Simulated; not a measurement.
# AgI (Iodargyrite): optical spectrum from first principles

What colour and refractive index does AgI (Iodargyrite) have at this level of theory? The cell comes from an older database entry, whose edges can differ from later determinations, mostly by under a per cent.

Main program and level: unnamed code; DFT, PBE, plane-wave PAW, default files, scalar-relativistic, independent-particle optical response without local fields.

The database entry behind the starting cell is an old determination (1935), so it need not match the best structure at ambient conditions.

## (1) The starting structure

Symmetry: P6_3mc, No. 186, hexagonal system. Conventional cell: a = 4.590 Å, b = 4.590 Å, c = 7.520 Å, α = 90.00°, β = 90.00°, γ = 120.00°. Nearest to I lie 4 Ag at 2.78 to 2.82 Å. Nearest to Ag lie 4 I at 2.78 to 2.82 Å. Farther neighbours and most contacts between anions are not listed.

## (2) Ground state and bands

First the ground state: is it a metal or has it a gap?

This step: DFT, PBE, plane-wave PAW, default files, scalar-relativistic, ground state.

input.yaml

```yaml
crystal:
  lattice:
    - [4.59, 0.0, 0.0]
    - [-2.295, 3.9750566034, 0.0]
    - [0.0, 0.0, 7.52]
  atoms:
    - { symbol: I, position: [0.3333333333, 0.6666666667, 0.5] }
    - { symbol: I, position: [0.6666666667, 0.3333333333, 0.0] }
    - { symbol: Ag, position: [0.3333333333, 0.6666666667, 0.13] }
    - { symbol: Ag, position: [0.6666666667, 0.3333333333, 0.63] }
kpoints:
  mp_grid: { grid: [6, 6, 3] }
  band_path:
    path:
      - [[0.0, 0.0, 0.0], [0.5, 0.0, 0.0], [0.33333333, 0.33333333, 0.0], [0.0, 0.0, 0.0], [0.0, 0.0, 0.5], [0.5, 0.0, 0.5], [0.33333333, 0.33333333, 0.5], [0.0, 0.0, 0.5]]
      - [[0.5, 0.0, 0.5], [0.5, 0.0, 0.0]]
      - [[0.33333333, 0.33333333, 0.0], [0.33333333, 0.33333333, 0.5]]
    npoints: 6
scf:
  occupations: { method: fermi_dirac, width: 0.05 }
  n_extra_bands: 8
hamiltonian:
  xc: pbe
  pseudopotentials: { kind: paw }
output:
  forces: true
  stress: true
  populations: true
  write_bands: true
  write_density: true
  write_potential: true
  elf: true
  volumetric_format: npy
```

Started as:

```console
dft run input.yaml --threads 4 --pin off --max-ram 8192MiB --backend cpu --events-out ev --progress --plain --runs-dir out
```

Numbers of over 12 decimals in the logs are rounded to 6 here.

The program printed:

```text
scf.n_extra_bands = 8 over 36 filled bands (N_el = 72.0): the run solves 44 bands
Engine: dft, aarch64-unknown-linux-gnu
Pseudopotentials: kind: paw
Pseudopotential: I, paw, valence charge 17, recommended cutoff 420 eV (normal), I.paw
Pseudopotential: Ag, paw, valence charge 19, recommended cutoff 420 eV (normal), Ag.paw
Functional definition: PBE
  parameter kappa = 0.804
  parameter beta = 0.066725
  exchange = pbe_x(kappa = kappa, mu = beta*pi^2/3)
  correlation = pbe_c(beta = beta)
Crystal: 4 atoms, lattice volume = 137.206 Å³
Basis set: ecut = 420 eV, 2731 PW (Γ), exchange–correlation on 64×64×108 points (8 copies of the dense FFT grid, shifted against one another)
Bands: 44, of which v1, the nominal top of the filled ones, is band 36 counted from 1 (35 counted from 0)
Symmetry: 12 space group operations
Space group: P63mc (ITA 186), of the structure as read, at distance tolerance 5.2e-5 Å
k-points: 14 of 108 (time reversal used)
Non-local potential: I, projectors of the file, l = 0: 2, l = 1: 2, l = 2: 2, l = 3: 2
Non-local potential: Ag, projectors of the file, l = 0: 3, l = 1: 2, l = 2: 2, l = 3: 1
PAW form: soft (Blöchl's): semilocal exchange-correlation on the pseudo side does not see the compensation charge
PAW one-centre angular grid: I, 590 points (default); XC on 64 Gauss nodes
PAW one-centre angular grid: Ag, 590 points (default); XC on 64 Gauss nodes
Initial density: superposition of atomic densities (neutral atoms: chi_scale 0, normalization atom), corrected by the library's trained network
Initial wavefunctions: pseudopotential atomic-orbital guess
Functional: x = pbe(κ = 0.804, μ = 0.219515), c = pbe(β = 0.066725)
SCF iter   1: F=—  HF=-30207.961391 eV  |F-HF|=—  |Δ(HF+E_count)|=         —  Δρ=9.36e-4  dr2=2.04e-3  ethr=1.77e-3  ⟨swp⟩=8.3  Hψ=2738  notcnv=0  defer=10
preconditioner: auto → Resta (q_TF=auto, 2.450 Å⁻¹)  ε∞=4.9  [insulator: Δε(μ)=1.371 eV  Ē_g=9.638 eV  σ=0.050 eV  W_gap=1.00  n_scr=34 (ndim 8)  ℏωp=19.0 eV  f_vac=0.219  D(μ)=0.00/eV (n_scr^D=0)  ε∞_Penn≈4.9]
SCF iter   2: F=—  HF=-30207.962212 eV  |F-HF|=—  |Δ(HF+E_count)|=   8.22e-4  Δρ=6.24e-4  dr2=8.44e-4  ethr=2.84e-6  ⟨swp⟩=2.9  Hψ=1043  notcnv=0  defer=18
SCF iter   3: F=—  HF=-30207.962231 eV  |F-HF|=—  |Δ(HF+E_count)|=   1.86e-5  Δρ=2.91e-4  dr2=1.42e-4  ethr=1.17e-6  ⟨swp⟩=2.0  Hψ=820  notcnv=0  defer=18
SCF iter   4: F=—  HF=-30207.962276 eV  |F-HF|=—  |Δ(HF+E_count)|=   4.54e-5  Δρ=1.02e-4  dr2=1.48e-5  ethr=1.97e-7  ⟨swp⟩=2.0  Hψ=827  notcnv=0  defer=18
SCF iter   5: F=—  HF=-30207.962296 eV  |F-HF|=—  |Δ(HF+E_count)|=   1.97e-5  Δρ=3.93e-5  dr2=3.32e-6  ethr=2.05e-8  ⟨swp⟩=2.0  Hψ=794  notcnv=0  defer=18
SCF iter   6: F=—  HF=-30207.962302 eV  |F-HF|=—  |Δ(HF+E_count)|=   6.31e-6  Δρ=1.06e-5  dr2=2.03e-7  ethr=4.61e-9  ⟨swp⟩=2.0  Hψ=827  notcnv=0  defer=18
SCF iter   7: F=-30207.962303 eV  HF=-30207.962303 eV  |F-HF|=2.45e-8  |Δ(HF+E_count)|=   3.09e-7  Δρ=5.62e-6  dr2=5.12e-8  ethr=1.39e-10  ⟨swp⟩=15.6  Hψ=4512  notcnv=0
SCF 1 converged in 7 iterations: F = -30207.962303 eV  dr2 = 5.12e-8
  greatest PAW one-centre occupation: 1.000 electrons in one spin orbital (limit 2), on the Ag atom at site 2 (counted from 0), in its partial waves of l = 0
NSCF: frozen V_eff on 57 k-points
SCF converged after 7 iterations
Free energy (F): -30207.962303 eV
Harris-Foulkes:  -30207.962303 eV  (|F-HF|=2.45e-8)
Internal energy: -30207.962303 eV  (E = F + TS)
E sigma→0 (E₀):  -30207.962303 eV
Entropy (-TS):   -0.000000 eV (-0.000 meV/atom)
Fermi energy:    7.487984 eV
--- Per-component energies (eV) ---
  E_band       = -1560.779039
  E_kinetic    = 1434.192220
  E_local      = -11048.330310  (includes V_loc(G=0)·N_el)
  E_nonlocal   = -16.145648
  E_hartree    = 5228.862174
  E_xc         = -623.281691
  E_vxc        = -723.468056  (∫ρ·V_xc dr)
  E_paw        = -17442.121738  (= ΣΔE_a)
  E_vpaw       = -1664.773122  (= ΣTr[D̂ρ^β])
  E_aug_tail   = 0.000604  (compensation charges beyond the density's cutoff)
  E_ewald      = -7741.137914
  E_smearing   = -0.000000  (= −TS)
  E_closure    = -0.000000  (closes the sum)
  Σ components = -30207.962303   (vs F -30207.962303, Δ=0.00e0)
--- Forces (eV/Å), atoms counted from 1 ---
  atom   1  I     -0.00000000    -0.00000000     0.08214749
  atom   2  I     -0.00000000     0.00000000     0.08214749
  atom   3  Ag     0.00000000    -0.00000000    -0.08210602
  atom   4  Ag     0.00000000     0.00000000    -0.08210602
  max |Σ_I F_I| component: 8.29e-5 eV/Å
--- Stress (GPa, compression-positive) ---
        1.623767      -0.000000      -0.000000
       -0.000000       1.623767       0.000000
       -0.000000       0.000000       2.241757
  P = ⅓ Tr σ = 1.8298 GPa (18.298 kbar)
--- Band table (eV; the first three rows and the last of 14) ---
  k-point 0: bands = [... 32 lower, 6.0272, 6.7390, 6.7735, 6.7735, 8.1490, 9.4685, 12.5603, 12.5603, ... 4 higher]
  k-point 1: bands = [... 32 lower, 6.2052, 6.2052, 6.5774, 6.5774, 9.1033, 9.5292, 12.2682, 12.6924, ... 4 higher]
  k-point 2: bands = [... 32 lower, 5.7577, 5.9752, 6.5605, 6.6128, 9.0177, 10.1479, 11.9581, 12.8308, ... 4 higher]
  k-point 13: bands = [... 32 lower, 4.5646, 5.1884, 5.5467, 5.5467, 10.8651, 10.8651, 11.7754, 12.8281, ... 4 higher]
--- Löwdin populations: 4 sites ---
  site symbol       q [e]
     0      I     17.3348
     1      I     17.3348
     2     Ag     18.5307
     3     Ag     18.5307
  spilling = 0.003735 (of n_electrons = 72.000000)
```

Run time: 7.4 s. Hardware: 4 threads of Arm Neoverse V1, shared host; peak memory 0.57 GiB; 29 s of CPU time.

Read-outs, printed or worked out from the files:

* free energy: -30207.9623 eV
* Fermi energy: 7.488 eV
* gap by band count: 1.376 eV
* electrons: 72
* symmetry operations: 12
* pressure: 1.830 GPa
* volume: 137.2 Å³
* gap on the path: 1.376 eV
* least direct gap on the path: 1.376 eV

There is a gap, 1.38 eV on the path, so no carriers' term is needed. The cell is left with a pressure of 1.8 GPa and forces up to 0.08 eV/Å, as it stands unrelaxed at this level.

Electronic bands along the path, in eV, zero at the Fermi level; v1 is the highest filled band, c1 the lowest empty one:

```tsv
point	v4	v3	v2	v1	c1	c2	c3	c4
Γ	-1.46	-0.75	-0.71	-0.71	0.66	1.98	5.07	5.07
halfway	-2.03	-1.99	-1.14	-1.04	2.06	2.96	4.31	5.08
M	-2.90	-2.50	-1.75	-1.38	2.63	2.90	4.10	5.18
halfway	-3.04	-2.55	-1.92	-1.66	3.14	3.52	3.91	5.27
K	-3.27	-2.23	-2.23	-1.97	3.63	3.80	3.80	6.09
halfway	-2.39	-2.14	-1.24	-1.24	2.40	3.37	4.36	4.62
Γ	-1.46	-0.75	-0.71	-0.71	0.66	1.98	5.07	5.07
halfway	-1.36	-1.36	-0.83	-0.83	1.33	2.02	4.87	5.14
A	-1.10	-1.10	-1.10	-1.10	1.98	1.98	4.96	4.96
halfway	-1.87	-1.87	-1.52	-1.52	2.80	2.80	4.26	4.26
L	-1.95	-1.95	-1.94	-1.94	2.54	2.54	4.20	4.20
halfway	-2.33	-2.33	-1.86	-1.86	2.94	2.94	4.53	4.53
H	-2.61	-2.61	-1.84	-1.84	3.22	3.22	4.95	4.95
halfway	-1.92	-1.92	-1.73	-1.73	3.06	3.06	4.29	4.29
A	-1.10	-1.10	-1.10	-1.10	1.98	1.98	4.96	4.96
jump to L	-1.95	-1.95	-1.94	-1.94	2.54	2.54	4.20	4.20
halfway	-2.55	-2.33	-1.70	-1.55	2.38	2.90	4.42	4.46
M	-2.90	-2.50	-1.75	-1.38	2.63	2.90	4.10	5.18
jump to K	-3.27	-2.23	-2.23	-1.97	3.63	3.80	3.80	6.09
halfway	-3.06	-2.17	-2.04	-2.04	3.53	3.53	4.02	5.47
H	-2.61	-2.61	-1.84	-1.84	3.22	3.22	4.95	4.95
```

Electrostatic potential energy in the ac plane at fractional y = 0.333, with atoms of I and Ag within 0.2 Å of it. With pseudopotentials it is smooth inside the atoms' cores, unlike the true potential.

Values in eV, 22 rows by 14 columns, each cell a mean:
```
 10  11  11  11  10   7  -4 -11   3  11   8  -9  -7   5
 10  11  11  11  11   9   2  -9 -10  -6  -8 -11  -1   7
 11  12  12  12  11  10   7   1  -6  -9  -7  -1   6   9
 11  12  12  12  11  11  10   8   5   4   5   7   9  11
 11  12  12  12  11  11  10   8   5   3   4   7   9  11
 11  11  12  11  11  10   7   1  -8 -13 -10  -1   6  10
 11  11  11  11  11   9   3 -10 -22 -24 -23 -14   0   8
 10  10  10  10  10   8  -1 -17 -24 -24 -24 -21  -5   7
  9   9   9   9   9   8   0 -16 -24 -24 -24 -20  -4   7
  9   8   8   8   9   8   4  -7 -19 -23 -21 -11   2   8
  9   7   6   7   8   9   8   4  -3  -7  -5   2   7   9
  9   8   7   7   9  10  10   9   8   7   8   9  10  10
 10   9   8   9  10  10  11  11  10  10  10  11  11  11
 11  10  10  10  11  11  11  11  11  11  11  11  11  11
 11  11  11  11  11  11  12  12  12  12  12  12  12  11
 11  11  11  11  11  11  11  12  12  11  12  12  12  11
 11  10  10  10  11  11  11  11  11  11  11  11  11  11
 10  10   9   9  10  10  10  10   9   8   8   9  10  11
 10   9   8   9   9  10   8   5   0  -2  -1   4   8   9
  9   9   8   9   9   8   4  -5 -11 -11 -11  -8   2   8
  9   9   9   9   9   7  -2 -11  -3   6   1 -11  -5   6
  9  10  10  10  10   6  -6 -10   8  12  11  -6  -9   4
```
Atoms in or near the plane, at fractional coordinates: I at (0.67, 0.00), Ag at (0.67, 0.63).

ELF in the ac plane at fractional y = 0.333, with atoms of I and Ag within 0.2 Å of it. It is the smooth field of the valence electrons, not physical close to the nuclei.

Values, 22 rows by 14 columns, each cell a mean:
```
0.42 0.15 0.07 0.11 0.33 0.64 0.67 0.56 0.32 0.22 0.26 0.51 0.65 0.69
0.36 0.12 0.04 0.08 0.29 0.60 0.69 0.63 0.54 0.46 0.51 0.61 0.68 0.66
0.24 0.07 0.02 0.05 0.18 0.45 0.64 0.67 0.65 0.64 0.65 0.67 0.66 0.53
0.10 0.03 0.01 0.02 0.07 0.20 0.36 0.45 0.50 0.50 0.50 0.47 0.39 0.26
0.06 0.02 0.01 0.02 0.05 0.10 0.15 0.17 0.18 0.19 0.19 0.18 0.16 0.12
0.08 0.05 0.05 0.05 0.07 0.11 0.17 0.23 0.33 0.38 0.36 0.26 0.18 0.13
0.11 0.13 0.16 0.14 0.12 0.14 0.23 0.39 0.55 0.63 0.58 0.44 0.26 0.16
0.17 0.28 0.38 0.32 0.20 0.16 0.26 0.48 0.67 0.80 0.73 0.53 0.32 0.17
0.27 0.48 0.58 0.52 0.34 0.18 0.23 0.45 0.65 0.75 0.69 0.51 0.28 0.16
0.40 0.61 0.67 0.63 0.47 0.23 0.18 0.33 0.50 0.57 0.53 0.38 0.21 0.17
0.52 0.67 0.70 0.67 0.56 0.32 0.16 0.20 0.31 0.37 0.34 0.23 0.16 0.23
0.56 0.67 0.69 0.67 0.59 0.37 0.18 0.14 0.18 0.20 0.19 0.15 0.15 0.28
0.49 0.61 0.64 0.62 0.53 0.34 0.16 0.10 0.11 0.12 0.11 0.09 0.12 0.26
0.34 0.45 0.49 0.46 0.37 0.22 0.09 0.05 0.04 0.04 0.04 0.04 0.07 0.16
0.14 0.21 0.24 0.22 0.16 0.09 0.04 0.02 0.01 0.01 0.01 0.02 0.03 0.06
0.07 0.10 0.12 0.11 0.08 0.05 0.03 0.03 0.04 0.05 0.05 0.03 0.03 0.04
0.09 0.12 0.14 0.13 0.10 0.08 0.10 0.17 0.26 0.31 0.28 0.19 0.11 0.08
0.12 0.15 0.17 0.16 0.13 0.13 0.27 0.46 0.59 0.63 0.61 0.51 0.32 0.15
0.14 0.16 0.18 0.16 0.15 0.23 0.51 0.67 0.68 0.67 0.68 0.69 0.57 0.30
0.19 0.14 0.16 0.15 0.17 0.38 0.65 0.66 0.60 0.56 0.58 0.65 0.67 0.49
0.27 0.14 0.13 0.14 0.23 0.53 0.67 0.60 0.41 0.30 0.36 0.56 0.66 0.62
0.37 0.15 0.10 0.13 0.30 0.62 0.66 0.53 0.25 0.37 0.25 0.47 0.64 0.68
```
Atoms in or near the plane, at fractional coordinates: I at (0.67, 0.00), Ag at (0.67, 0.63).

## (3) Spectrum

The spectrum is a sum over vertical transitions between filled and empty bands at the fixed density, so many empty bands are needed.

This step: DFT, PBE, plane-wave PAW, default files, scalar-relativistic, independent-particle optical response without local fields.

input.yaml, the sections that differ from step 2:

```yaml
kpoints:
  mp_grid: { grid: [6, 6, 3] }
scf:
  occupations: { method: fixed }
output:
  optics:
    e_range: [0, 20]
    de: 0.05
    sigma: 0.1
    nscf_kmesh: { grid: [9, 9, 4] }
    bands: { spectra_wanted_up_to: 20 }
# crystal, hamiltonian: as in step 2
```

The program printed:

```text
[...]
Crystal: 4 atoms, lattice volume = 137.206 Å³
Basis set: ecut = 420 eV, 2731 PW (Γ)
Bands: 44, of which v1, the nominal top of the filled ones, is band 36 counted from 1 (35 counted from 0)
Symmetry: 12 space group operations
[...]
k-points: 14 of 108 (time reversal used)
[...]
SCF iter   1: F=—  HF=-30207.961436 eV  |F-HF|=—  |Δ(HF+E_count)|=         —  Δρ=9.40e-4  dr2=2.10e-3  ethr=1.77e-3  ⟨swp⟩=5.1  Hψ=2070  notcnv=0  defer=80
[...]
SCF iter  11: F=-30207.962313 eV  HF=-30207.962313 eV  |F-HF|=7.28e-12  |Δ(HF+E_count)|=  2.91e-11  Δρ=5.89e-8  dr2=4.93e-12  ethr=1.00e-12  ⟨swp⟩=12.5  Hψ=2894  notcnv=0
SCF 1 converged in 11 iterations: F = -30207.962313 eV  dr2 = 4.93e-12
[...]
NSCF: frozen V_eff on 36 k-points
[...]
output.optics: what the bands over the 99 summed would add to eps1, eps2 and the energy-loss function is held between a lower and an upper bound (8 Lanczos steps). eps1, eps2 and their loss function (loss_summed_bands) are given on every row as the summed bands alone make them. Along an axis, on a row where the two bounds hold the loss function to about 1 % of the greater of itself and 0.5 % of |1/eps|, its cell (loss_completed) is given, with the completed eps1 and eps2 that it is formed of (a cell that is left empty reads nan in the table and null in the record). The two bounds hold it so along every axis on all 401 rows up to 20.000 eV. [rest of the remark cut]
SCF converged after 11 iterations
Free energy (F): -30207.962313 eV
[...]
Internal energy: -30207.962313 eV  (E = F + TS)
E sigma→0 (E₀):  -30207.962313 eV
Fermi energy:    6.773353 eV
[...]
--- Band table (eV; the first three rows and the last of 14) ---
  k-point 0: bands = [... 32 lower, 6.0271, 6.7389, 6.7734, 6.7734, 8.1490, 9.4685, 12.5603, 12.5603, ... 4 higher]
  k-point 1: bands = [... 32 lower, 6.2051, 6.2051, 6.5773, 6.5773, 9.1032, 9.5292, 12.2681, 12.6924, ... 4 higher]
  k-point 2: bands = [... 32 lower, 5.7576, 5.9751, 6.5604, 6.6127, 9.0176, 10.1479, 11.9580, 12.8308, ... 4 higher]
  k-point 13: bands = [... 32 lower, 4.5645, 5.1883, 5.5466, 5.5466, 10.8651, 10.8651, 11.7752, 12.8281, ... 4 higher]
```

It took 2.5 min on 4 threads; peak memory 1.8 GiB; 9.7 min of CPU time.

Read-outs, printed or worked out from the files:

- electronic dielectric constant ε∞, mean over x, y and z (by symmetry where fewer were run): 5.652
- absorption onset, first axis (α over 10⁴ cm⁻¹, or the direct gap if that lies higher): 1.421 eV
- main peak of Im epsilon, first axis: 6.070 eV
- photocurrent from vertical transitions in a film 500 nm thick on a perfect mirror (two passes), AM1.5G, no front reflection, all carriers collected: 31.31 mA/cm²
- least direct gap on the mesh: 1.376 eV
- bands summed: 99
- spectra valid up to: 29.54 eV
- program's estimate of the k-sum error in Im epsilon: 0.04 %
- electrons in the f-sum: 42.21

The Im ε has structure finer than the step of the table below, so its rows give means over 1 eV, whole bins alone (the curve runs from 0 to 20 eV). Peaks (eV: height): E ∥ x or y 6.0: 9.67, 7.0: 8.13; E ∥ z 4.2: 6.58, 6.2: 9.90, 7.2: 8.33.

Table of Im ε by photon energy; means over each step:

```tsv
photon energy (eV)	E ∥ x or y	E ∥ z
1	0.0619	0.0472
2	1.00	1.12
3	1.66	1.69
4	3.98	4.65
5	4.39	4.32
6	7.21	7.52
7	7.54	7.22
8	4.41	4.41
9	2.64	2.96
10	1.85	1.80
11	1.41	1.23
12	1.03	1.00
13	0.937	0.903
14	0.893	0.958
15	1.01	1.05
16	0.901	0.848
17	0.708	0.664
18	0.553	0.564
19	0.576	0.569
```

Table of Re ε by photon energy:

```tsv
photon energy (eV)	E ∥ x or y	E ∥ z
0	5.61	5.74
1	5.91	6.06
2	6.27	6.49
3	6.83	6.82
4	6.28	8.75
5	5.35	3.70
6	5.64	5.68
7	1.14	1.60
8	-2.00	-2.12
9	-0.429	-0.779
10	-0.349	-0.542
11	-0.290	-0.284
12	-0.105	-0.0559
13	0.201	0.248
14	0.466	0.531
15	0.414	0.270
16	0.394	0.340
17	0.326	0.382
18	0.457	0.456
19	0.533	0.486
20	0.505	0.563
```

Table of refractive index n and extinction k by photon energy:

```tsv
photon energy (eV)	n, E ∥ x or y	k, E ∥ x or y	n, E ∥ z	k, E ∥ z
0	2.37	0	2.40	0
1	2.43	0	2.46	0
2	2.51	0.207	2.56	0.228
3	2.63	0.283	2.63	0.311
4	2.67	0.911	3.07	0.832
5	2.47	0.874	2.21	1.10
6	2.87	1.61	2.84	1.54
7	2.16	1.87	2.23	1.83
8	1.23	1.88	1.17	1.87
9	1.18	1.35	1.17	1.46
10	0.891	1.07	0.762	1.06
11	0.770	0.939	0.692	0.873
12	0.660	0.736	0.690	0.729
13	0.772	0.629	0.774	0.593
14	0.864	0.530	0.907	0.540
15	0.893	0.619	0.851	0.674
16	0.828	0.540	0.796	0.543
17	0.746	0.480	0.753	0.429
18	0.763	0.354	0.765	0.359
19	0.813	0.358	0.792	0.374
20	0.789	0.343	0.809	0.303
```

The reflectivity at normal incidence has structure finer than the step of the table below, so its rows give means over 0.5 eV, whole bins alone (the curve runs from 0 to 20 eV). Peaks (eV: height): E ∥ x or y 6.10: 36.4, 8.20: 45.9, 9.45: 38.2; E ∥ z 4.10: 29.8, 6.20: 37.7, 8.25: 44.5, 9.70: 41.3, 10.60: 34.0, 15.10: 12.7.

The reflectivity at normal incidence by photon energy; means over each step:

```tsv
photon energy (eV)	E ∥ x or y (%)	E ∥ z (%)
0.5	16.7	17.1
1.0	17.5	17.9
1.5	19.1	19.7
2.0	18.9	19.5
2.5	19.2	19.7
3.0	20.7	20.8
3.5	23.3	23.1
4.0	24.4	28.1
4.5	23.2	26.2
5.0	22.8	22.0
5.5	25.2	24.8
6.0	33.4	33.5
6.5	32.0	31.3
7.0	36.1	34.9
7.5	41.0	41.1
8.0	43.0	43.6
8.5	38.8	35.3
9.0	29.3	31.1
9.5	36.0	39.8
10.0	26.1	30.8
10.5	28.8	33.0
11.0	24.1	25.8
11.5	22.9	21.2
12.0	19.4	18.4
12.5	13.2	13.1
13.0	12.6	11.9
13.5	9.32	8.17
14.0	7.93	7.58
14.5	7.33	8.48
15.0	9.69	11.7
15.5	9.18	10.4
16.0	9.50	9.70
16.5	9.73	10.1
17.0	8.85	7.70
17.5	7.49	7.12
18.0	5.62	5.56
18.5	4.43	4.80
19.0	4.81	5.42
19.5	4.57	4.80
```

Values under 1 per cm are given as 1. The absorption coefficient by photon energy:

```tsv
photon energy (eV)	E ∥ x or y (1/cm)	E ∥ z (1/cm)
0.00	1	1
1.00	1	1
2.00	42019	46248
3.00	85953	94416
4.00	3.7e5	3.4e5
5.00	4.4e5	5.6e5
6.00	9.8e5	9.4e5
7.00	1.3e6	1.3e6
8.00	1.5e6	1.5e6
9.00	1.2e6	1.3e6
10.00	1.1e6	1.1e6
11.00	1.0e6	9.7e5
12.00	8.9e5	8.9e5
13.00	8.3e5	7.8e5
14.00	7.5e5	7.7e5
15.00	9.4e5	1.0e6
16.00	8.8e5	8.8e5
17.00	8.3e5	7.4e5
18.00	6.5e5	6.6e5
19.00	6.9e5	7.2e5
20.00	7.0e5	6.1e5
```

At chosen wavelengths:

```tsv
wavelength (nm)	n xy	k xy	R (%) xy	1/α xy	n z	k z	R (%) z	1/α z
1550	2.41	0.000	17.0	over 1 mm	2.44	0.000	17.5	over 1 mm
1064	2.47	0.000	17.9	640 µm	2.50	0.000	18.3	over 1 mm
633	2.51	0.204	18.8	247 nm	2.56	0.224	19.5	225 nm
532	2.52	0.226	19.0	187 nm	2.56	0.255	19.6	166 nm
405	2.65	0.293	20.9	110 nm	2.64	0.318	20.9	101 nm
365	2.78	0.444	23.3	65 nm	2.74	0.375	22.4	77 nm
308	2.63	0.907	24.8	27 nm	3.06	0.894	29.2	27 nm
```

Rows near the edge hang on the gap, which this functional as a rule makes too small, and phonon-assisted absorption is left out.

In reflection the computed colour is grey: x = 0.310, y = 0.324, luminous reflectivity 19 %.

At 1064 nm the birefringence n(z) − n(x) is +0.029: the crystal is uniaxial positive at this level.

The f-sum over the summed bands holds 42.2 of the cell's 72 electrons outside the frozen cores, 40 of which lie in bands more than 12 eV below the Fermi level, whose transitions come at higher energies. Up to 20 eV the strength has a mean oscillator energy of 7.0 eV, close to the main peak.

[end of part 1 of 2]

[Logs are printed without paths, hosts, clocks, repeated set-up lines and the standing remarks that a program may print on its own settings, such as how far it seeks lower states.]

[Hosts, paths, dates, database ids (printed as entryN), source tags and the programs' standing remarks are cut or masked in the printed files.]
